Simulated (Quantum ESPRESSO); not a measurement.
# Mn2As: cost and accuracy of the k mesh

Aim: see how far moments and order energies of Mn2As move with the k mesh, and what each rung costs.

Method: LDA; plane waves with GBRV 1.5 LDA potentials, no spin-orbit coupling (settings of the first rung), in Quantum ESPRESSO 7.5.

**1. The starting structure**

Symmetry: P4/nmm, No. 129, tetragonal system. Conventional cell: a = 3.769 Å, b = 3.769 Å, c = 6.278 Å, α = 90.00°, β = 90.00°, γ = 90.00°. Nearest to Mn lie 4 As at 2.51 Å and 8 Mn at 2.67 to 2.80 Å. Mn has 5 As at 2.54 to 2.70 Å and 4 Mn at 2.80 Å nearest. Nearest to As lie 9 Mn at 2.51 to 2.70 Å. Farther neighbours are not listed.

The cell comes from the Crystallography Open Database.

**2. Rung 1, start ferro ++++**

pw.in reads:

```
&CONTROL
  calculation = 'scf'
  prefix = 'pwscf'
  outdir = './tmp'
  pseudo_dir = './pseudo'
  disk_io = 'nowf'
  tprnfor = .true.
  tstress = .true.
/
&SYSTEM
  ibrav = 0
  nat = 6
  ntyp = 2
  ecutwfc = 40
  ecutrho = 280
  nbnd = 53
  occupations = 'smearing'
  smearing = 'fd'
  degauss = 0.00999582
  nspin = 2
  starting_magnetization(1) = 0.2333
  starting_magnetization(2) = 0
/
&ELECTRONS
  conv_thr = 1.2d-08
  electron_maxstep = 150
  mixing_beta = 0.3
/
ATOMIC_SPECIES
Mn     54.9380 mn_lda_v1.5.uspp.F.UPF
As     74.9216 as_lda_v1.uspp.F.UPF
CELL_PARAMETERS bohr
   7.1223777637    0.0000000000    0.0000000000
   0.0000000000    7.1223777637    0.0000000000
   0.0000000000    0.0000000000   11.8637006104
ATOMIC_POSITIONS crystal
Mn      0.0000000000    0.0000000000    0.0000000000
Mn      0.5000000000    0.5000000000    0.0000000000
Mn      0.5000000000    0.0000000000    0.6700000000
Mn      0.0000000000    0.5000000000    0.3300000000
As      0.5000000000    0.0000000000    0.2650000000
As      0.0000000000    0.5000000000    0.7350000000
K_POINTS automatic
2 2 2 0 0 0
```

On the command line:

```console
$ OMP_NUM_THREADS=1 mpirun -n 4 pw.x -in pw.in > pw.out
```

What it wrote:

```text
Program PWSCF v.7.5 starts

     Message from routine setup:
     using ibrav=0 with symmetry is DISCOURAGED, use correct ibrav instead

     R & G space division:  proc/nbgrp/npool/nimage =       4
     Subspace diagonalization in iterative solution of the eigenvalue problem:

     Parallelization info
     --------------------
     sticks:   dense  smooth     PW     G-vecs:    dense   smooth      PW
     Min         279     164     48                11885     5132     870
     Max         280     165     49                11892     5135     875
     Sum        1117     657    193                47547    20535    3491

     Using Slab Decomposition

     bravais-lattice index     =            0
     lattice parameter (alat)  =       7.1224  a.u.
     unit-cell volume          =     601.8249 (a.u.)^3
     number of atoms/cell      =            6
     number of atomic types    =            2
     number of electrons       =        70.00
     number of Kohn-Sham states=           53
     kinetic-energy cutoff     =      40.0000  Ry
     charge density cutoff     =     280.0000  Ry
     scf convergence threshold =      1.2E-08
     mixing beta               =       0.3000
     number of iterations used =            8  plain     mixing
     Exchange-correlation= SLA  PZ   NOGX NOGC
                           (   1   1   0   0   0   0   0)

     celldm(1)=   7.122378  celldm(2)=   0.000000  celldm(3)=   0.000000
     celldm(4)=   0.000000  celldm(5)=   0.000000  celldm(6)=   0.000000

     crystal axes: (cart. coord. in units of alat)
               a(1) = (   1.000000   0.000000   0.000000 )
               a(2) = (   0.000000   1.000000   0.000000 )
               a(3) = (   0.000000   0.000000   1.665694 )

     reciprocal axes: (cart. coord. in units 2 pi/alat)
               b(1) = (  1.000000  0.000000  0.000000 )
               b(2) = (  0.000000  1.000000  0.000000 )
               b(3) = (  0.000000  0.000000  0.600350 )

     PseudoPot. # 1 for Mn read from file:
     mn_lda_v1.5.uspp.F.UPF
     Pseudo is Ultrasoft + core correction, Zval = 15.0

     PseudoPot. # 2 for As read from file:
     as_lda_v1.uspp.F.UPF
     Pseudo is Ultrasoft + core correction, Zval =  5.0

     atomic species   valence    mass     pseudopotential
     Mn               15.00    54.93800     Mn( 1.00)
     As                5.00    74.92160     As( 1.00)

     Starting magnetic structure
     atomic species   magnetization
     Mn              0.233
     As              0.000

     16 Sym. Ops., with inversion, found ( 8 have fractional translation)

   Cartesian axes

     site n.     atom                  positions (alat units)
         1        Mn     tau(   1) = (   0.0000000   0.0000000   0.0000000  )
         2        Mn     tau(   2) = (   0.5000000   0.5000000   0.0000000  )
         3        Mn     tau(   3) = (   0.5000000   0.0000000   1.1160149  )
         4        Mn     tau(   4) = (   0.0000000   0.5000000   0.5496790  )
         5        As     tau(   5) = (   0.5000000   0.0000000   0.4414089  )
         6        As     tau(   6) = (   0.0000000   0.5000000   1.2242850  )

     number of k points=     6  Fermi-Dirac smearing, width (Ry)=  0.0100
                       cart. coord. in units 2pi/alat
        k(    1) = (   0.0000000   0.0000000   0.0000000), wk =   0.1250000
        k(    2) = (   0.0000000   0.0000000  -0.3001752), wk =   0.1250000
        k(    3) = (   0.0000000  -0.5000000   0.0000000), wk =   0.2500000
        k(    4) = (   0.0000000  -0.5000000  -0.3001752), wk =   0.2500000
        k(    5) = (  -0.5000000  -0.5000000   0.0000000), wk =   0.1250000
        k(    6) = (  -0.5000000  -0.5000000  -0.3001752), wk =   0.1250000

     Dense  grid:    47547 G-vectors     FFT dimensions: (  40,  40,  64)

     Smooth grid:    20535 G-vectors     FFT dimensions: (  30,  30,  48)

     Check: negative core charge=   -0.000039
     Generating pointlists ...
     new r_m :   0.2751 (alat units)  1.9595 (a.u.) for type    1
     new r_m :   0.2751 (alat units)  1.9595 (a.u.) for type    2

     Initial potential from superposition of free atoms

     starting charge      67.9993, renormalised to      70.0000
     Starting wfcs are   60 randomized atomic wfcs

     Self-consistent Calculation

     iteration #  1     ecut=    40.00 Ry     beta= 0.30
     Davidson diagonalization with overlap
     ethr =  1.00E-02,  avg # of iterations =  3.1

     total energy              =    -923.03559628 Ry
     estimated scf accuracy    <       5.07748078 Ry

     total magnetization       =     9.20 Bohr mag/cell
     absolute magnetization    =     9.59 Bohr mag/cell

     iteration #  2     ecut=    40.00 Ry     beta= 0.30
     Davidson diagonalization with overlap
     ethr =  7.25E-03,  avg # of iterations =  2.2

     total energy              =    -923.48191196 Ry
     estimated scf accuracy    <       4.28482039 Ry

     total magnetization       =    10.11 Bohr mag/cell
     absolute magnetization    =    10.68 Bohr mag/cell

     [... further iterations left out ...]

     iteration # 14     ecut=    40.00 Ry     beta= 0.30
     Davidson diagonalization with overlap
     ethr =  2.05E-10,  avg # of iterations =  2.9

     total energy              =    -924.34895833 Ry
     estimated scf accuracy    <       0.00000001 Ry

     total magnetization       =    10.51 Bohr mag/cell
     absolute magnetization    =    11.15 Bohr mag/cell

     iteration # 15     ecut=    40.00 Ry     beta= 0.30
     Davidson diagonalization with overlap
     ethr =  1.72E-11,  avg # of iterations =  4.3

     Magnetic moment per site  (integrated on atomic sphere of radius R)
     atom   1 (R=0.275)  charge= 13.3834  magn=  2.0481
     atom   2 (R=0.275)  charge= 13.3834  magn=  2.0481
     atom   3 (R=0.275)  charge= 13.2293  magn=  3.1130
     atom   4 (R=0.275)  charge= 13.2293  magn=  3.1130
     atom   5 (R=0.275)  charge=  2.9006  magn= -0.1057
     atom   6 (R=0.275)  charge=  2.9006  magn= -0.1057

     End of self-consistent calculation

     [... lines left out ...]
     the Fermi energy is    13.2730 ev

!    total energy              =    -924.34895834 Ry
     estimated scf accuracy    <          1.2E-09 Ry
     smearing contrib. (-TS)   =      -0.02141563 Ry
     internal energy E=F+TS    =    -924.32754271 Ry

     The total energy is F=E-TS. E is the sum of the following terms:
     one-electron contribution =    -507.15336823 Ry
     hartree contribution      =     284.58503034 Ry
     xc contribution           =    -167.44078828 Ry
     ewald contribution        =    -534.31841654 Ry

     total magnetization       =    10.51 Bohr mag/cell
     absolute magnetization    =    11.15 Bohr mag/cell

     convergence has been achieved in  15 iterations

     Forces acting on atoms (cartesian axes, Ry/au):

     atom    1 type  1   force =     0.00000000    0.00000000   -0.00000000
     atom    2 type  1   force =     0.00000000    0.00000000   -0.00000000
     atom    3 type  1   force =     0.00000000    0.00000000   -0.00114478
     atom    4 type  1   force =     0.00000000    0.00000000    0.00114478
     atom    5 type  2   force =     0.00000000    0.00000000   -0.01395715
     atom    6 type  2   force =     0.00000000    0.00000000    0.01395715

     Total force =     0.019805     Total SCF correction =     0.000038

     Computing stress (Cartesian axis) and pressure

          total   stress  (Ry/bohr**3)                   (kbar)     P=     -188.57
  -0.00127970   0.00000000   0.00000000         -188.25        0.00        0.00
   0.00000000  -0.00127970   0.00000000            0.00     -188.25        0.00
   0.00000000   0.00000000  -0.00128619            0.00        0.00     -189.20

=------------------------------------------------------------------------------=
   JOB DONE.
=------------------------------------------------------------------------------=
```

Wall time 14 s (4 MPI ranks of Arm Neoverse V2, shared host); peak memory 0.38 GiB.

Spin moment in the atom's sphere by atom:

| atom | spin moment in the atom's sphere (μB) |
| --- | --- |
| Mn1 | 2.05 |
| Mn2 | 2.05 |
| Mn3 | 3.11 |
| Mn4 | 3.11 |
| As5 | -0.11 |
| As6 | -0.11 |

Read from the output:

```
magnetization : 10.51 μB
final state   : ferromagnetic
```

**3. Rung 1, start antiferro ++--**

pw.in reads:

```
&CONTROL
  calculation = 'scf'
  prefix = 'pwscf'
  outdir = './tmp'
  pseudo_dir = './pseudo'
  disk_io = 'nowf'
  tprnfor = .true.
  tstress = .true.
/
&SYSTEM
  ibrav = 0
  nat = 6
  ntyp = 3
  ecutwfc = 40
  ecutrho = 280
  nbnd = 46
  occupations = 'smearing'
  smearing = 'fd'
  degauss = 0.00999582
  nspin = 2
  starting_magnetization(1) = 0.2333
  starting_magnetization(2) = -0.2333
  starting_magnetization(3) = 0
/
&ELECTRONS
  conv_thr = 1.2d-08
  electron_maxstep = 150
  mixing_beta = 0.3
/
ATOMIC_SPECIES
Mn1    54.9380 mn_lda_v1.5.uspp.F.UPF
Mn2    54.9380 mn_lda_v1.5.uspp.F.UPF
As     74.9216 as_lda_v1.uspp.F.UPF
CELL_PARAMETERS bohr
   7.1223777637    0.0000000000    0.0000000000
   0.0000000000    7.1223777637    0.0000000000
   0.0000000000    0.0000000000   11.8637006104
ATOMIC_POSITIONS crystal
Mn1     0.0000000000    0.0000000000    0.0000000000
Mn1     0.5000000000    0.5000000000    0.0000000000
Mn2     0.5000000000    0.0000000000    0.6700000000
Mn2     0.0000000000    0.5000000000    0.3300000000
As      0.5000000000    0.0000000000    0.2650000000
As      0.0000000000    0.5000000000    0.7350000000
K_POINTS automatic
2 2 2 0 0 0
```

What it wrote:

```text
     [... lines left out ...]
Program PWSCF v.7.5 starts
     [... lines left out ...]
     number of atoms/cell      =            6
     [... lines left out ...]
     number of electrons       =        70.00
     number of Kohn-Sham states=           46
     kinetic-energy cutoff     =      40.0000  Ry
     charge density cutoff     =     280.0000  Ry
     scf convergence threshold =      1.2E-08
     [... lines left out ...]
     16 Sym. Ops., with inversion, found ( 8 have fractional translation)
     [... lines left out ...]
     number of k points=     6  Fermi-Dirac smearing, width (Ry)=  0.0100
     [... lines left out ...]
     iteration # 17     ecut=    40.00 Ry     beta= 0.30
     [... lines left out ...]
     Magnetic moment per site  (integrated on atomic sphere of radius R)
     atom   1 (R=0.275)  charge= 13.3823  magn=  1.9665
     atom   2 (R=0.275)  charge= 13.3823  magn=  1.9665
     atom   3 (R=0.278)  charge= 13.2683  magn= -3.1615
     atom   4 (R=0.278)  charge= 13.2683  magn= -3.1615
     atom   5 (R=0.275)  charge=  2.9130  magn=  0.0014
     atom   6 (R=0.275)  charge=  2.9130  magn=  0.0014
     [... lines left out ...]
     the Fermi energy is    13.2714 ev
!    total energy              =    -924.36315794 Ry
     estimated scf accuracy    <          4.6E-10 Ry
     smearing contrib. (-TS)   =      -0.02038592 Ry
     [... lines left out ...]
     total magnetization       =    -2.49 Bohr mag/cell
     absolute magnetization    =    11.05 Bohr mag/cell
     convergence has been achieved in  17 iterations
     [... lines left out ...]
     Total force =     0.027073     Total SCF correction =     0.000054
     [... lines left out ...]
          total   stress  (Ry/bohr**3)                   (kbar)     P=     -195.05
     [... lines left out ...]
```

Wall time 16 s (4 MPI ranks); peak memory 0.38 GiB.

Spin moment in the atom's sphere by atom:

| atom | spin moment in the atom's sphere (μB) |
| --- | --- |
| Mn1 | 1.97 |
| Mn2 | 1.97 |
| Mn3 | -3.16 |
| Mn4 | -3.16 |
| As5 | 0.00 |
| As6 | 0.00 |

Read from the output:

- magnetization: -2.495 μB
- final state: ferrimagnetic

**4. Rung 2, start ferro ++++**

pw.in reads:

```
&CONTROL
  calculation = 'scf'
  prefix = 'pwscf'
  outdir = './tmp'
  pseudo_dir = './pseudo'
  disk_io = 'nowf'
  tprnfor = .true.
  tstress = .true.
/
&SYSTEM
  ibrav = 0
  nat = 6
  ntyp = 2
  ecutwfc = 40
  ecutrho = 280
  nbnd = 53
  occupations = 'smearing'
  smearing = 'fd'
  degauss = 0.00999582
  nspin = 2
  starting_magnetization(1) = 0.2333
  starting_magnetization(2) = 0
/
&ELECTRONS
  conv_thr = 1.2d-08
  electron_maxstep = 150
  mixing_beta = 0.3
/
ATOMIC_SPECIES
Mn     54.9380 mn_lda_v1.5.uspp.F.UPF
As     74.9216 as_lda_v1.uspp.F.UPF
CELL_PARAMETERS bohr
   7.1223777637    0.0000000000    0.0000000000
   0.0000000000    7.1223777637    0.0000000000
   0.0000000000    0.0000000000   11.8637006104
ATOMIC_POSITIONS crystal
Mn      0.0000000000    0.0000000000    0.0000000000
Mn      0.5000000000    0.5000000000    0.0000000000
Mn      0.5000000000    0.0000000000    0.6700000000
Mn      0.0000000000    0.5000000000    0.3300000000
As      0.5000000000    0.0000000000    0.2650000000
As      0.0000000000    0.5000000000    0.7350000000
K_POINTS automatic
4 4 2 0 0 0
```

On the command line:

```console
$ OMP_NUM_THREADS=1 mpirun -n 4 pw.x -nk 4 -in pw.in > pw.out
```

What it wrote:

```text
     [... lines left out ...]
Program PWSCF v.7.5 starts
     [... lines left out ...]
     number of atoms/cell      =            6
     [... lines left out ...]
     number of electrons       =        70.00
     number of Kohn-Sham states=           53
     kinetic-energy cutoff     =      40.0000  Ry
     charge density cutoff     =     280.0000  Ry
     scf convergence threshold =      1.2E-08
     [... lines left out ...]
     16 Sym. Ops., with inversion, found ( 8 have fractional translation)
     [... lines left out ...]
     number of k points=    12  Fermi-Dirac smearing, width (Ry)=  0.0100
     [... lines left out ...]
     iteration # 16     ecut=    40.00 Ry     beta= 0.30
     [... lines left out ...]
     Magnetic moment per site  (integrated on atomic sphere of radius R)
     atom   1 (R=0.275)  charge= 13.3895  magn=  1.9018
     atom   2 (R=0.275)  charge= 13.3895  magn=  1.9018
     atom   3 (R=0.275)  charge= 13.2284  magn=  3.0682
     atom   4 (R=0.275)  charge= 13.2284  magn=  3.0682
     atom   5 (R=0.275)  charge=  2.8997  magn= -0.0880
     atom   6 (R=0.275)  charge=  2.8997  magn= -0.0880
     [... lines left out ...]
     the Fermi energy is    13.2550 ev
!    total energy              =    -924.35407734 Ry
     estimated scf accuracy    <          4.1E-09 Ry
     smearing contrib. (-TS)   =      -0.02470888 Ry
     [... lines left out ...]
     total magnetization       =    10.14 Bohr mag/cell
     absolute magnetization    =    10.70 Bohr mag/cell
     convergence has been achieved in  16 iterations
     [... lines left out ...]
     Total force =     0.023535     Total SCF correction =     0.000253
     [... lines left out ...]
          total   stress  (Ry/bohr**3)                   (kbar)     P=     -189.20
     [... lines left out ...]
```

Run time: 22 s. Hardware: 4 MPI ranks; peak memory 0.49 GiB.

Read from the output:

```
magnetization  : 10.14 μB
final state    : ferromagnetic
largest moment : 3.068 μB
```

**5. Rung 2, start antiferro ++--**

pw.in reads:

```
&CONTROL
  calculation = 'scf'
  prefix = 'pwscf'
  outdir = './tmp'
  pseudo_dir = './pseudo'
  disk_io = 'nowf'
  tprnfor = .true.
  tstress = .true.
/
&SYSTEM
  ibrav = 0
  nat = 6
  ntyp = 3
  ecutwfc = 40
  ecutrho = 280
  nbnd = 46
  occupations = 'smearing'
  smearing = 'fd'
  degauss = 0.00999582
  nspin = 2
  starting_magnetization(1) = 0.2333
  starting_magnetization(2) = -0.2333
  starting_magnetization(3) = 0
/
&ELECTRONS
  conv_thr = 1.2d-08
  electron_maxstep = 150
  mixing_beta = 0.3
/
ATOMIC_SPECIES
Mn1    54.9380 mn_lda_v1.5.uspp.F.UPF
Mn2    54.9380 mn_lda_v1.5.uspp.F.UPF
As     74.9216 as_lda_v1.uspp.F.UPF
CELL_PARAMETERS bohr
   7.1223777637    0.0000000000    0.0000000000
   0.0000000000    7.1223777637    0.0000000000
   0.0000000000    0.0000000000   11.8637006104
ATOMIC_POSITIONS crystal
Mn1     0.0000000000    0.0000000000    0.0000000000
Mn1     0.5000000000    0.5000000000    0.0000000000
Mn2     0.5000000000    0.0000000000    0.6700000000
Mn2     0.0000000000    0.5000000000    0.3300000000
As      0.5000000000    0.0000000000    0.2650000000
As      0.0000000000    0.5000000000    0.7350000000
K_POINTS automatic
4 4 2 0 0 0
```

What it wrote:

```text
     [... lines left out ...]
Program PWSCF v.7.5 starts
     [... lines left out ...]
     number of atoms/cell      =            6
     [... lines left out ...]
     number of electrons       =        70.00
     number of Kohn-Sham states=           46
     kinetic-energy cutoff     =      40.0000  Ry
     charge density cutoff     =     280.0000  Ry
     scf convergence threshold =      1.2E-08
     [... lines left out ...]
     16 Sym. Ops., with inversion, found ( 8 have fractional translation)
     [... lines left out ...]
     number of k points=    12  Fermi-Dirac smearing, width (Ry)=  0.0100
     [... lines left out ...]
     iteration # 17     ecut=    40.00 Ry     beta= 0.30
     [... lines left out ...]
     Magnetic moment per site  (integrated on atomic sphere of radius R)
     atom   1 (R=0.275)  charge= 13.3864  magn=  1.9518
     atom   2 (R=0.275)  charge= 13.3864  magn=  1.9518
     atom   3 (R=0.278)  charge= 13.2626  magn= -3.2746
     atom   4 (R=0.278)  charge= 13.2626  magn= -3.2746
     atom   5 (R=0.275)  charge=  2.9185  magn= -0.0180
     atom   6 (R=0.275)  charge=  2.9185  magn= -0.0180
     [... lines left out ...]
     the Fermi energy is    13.2459 ev
!    total energy              =    -924.37385281 Ry
     estimated scf accuracy    <          5.5E-09 Ry
     smearing contrib. (-TS)   =      -0.02326934 Ry
     [... lines left out ...]
     total magnetization       =    -2.86 Bohr mag/cell
     absolute magnetization    =    11.23 Bohr mag/cell
     convergence has been achieved in  17 iterations
     [... lines left out ...]
     Total force =     0.035329     Total SCF correction =     0.000379
     [... lines left out ...]
          total   stress  (Ry/bohr**3)                   (kbar)     P=     -174.90
     [... lines left out ...]
```

Wall time 22 s (4 MPI ranks); peak memory 0.5 GiB; 88 s of CPU time.

Read from the output:

| Quantity | Value |
| --- | --- |
| magnetization | -2.857 μB |
| final state | ferrimagnetic |
| largest moment | 3.275 μB |

[end of part 1 of 3]

[Logs and program files are shortened in this print: banners, set-up blocks, solver, clock and traceback lines can be left out without a mark of their own.]

[Logs are printed without paths, hosts, clocks, repeated set-up lines and the standing remarks that a program may print on its own settings, such as how far it seeks lower states.]

[Hosts, paths, dates, database ids (printed as entryN), source tags and the programs' standing remarks are cut or masked in the printed files.]

[Where a cell is said to come from a database of computed structures, the database is the Materials Project.]
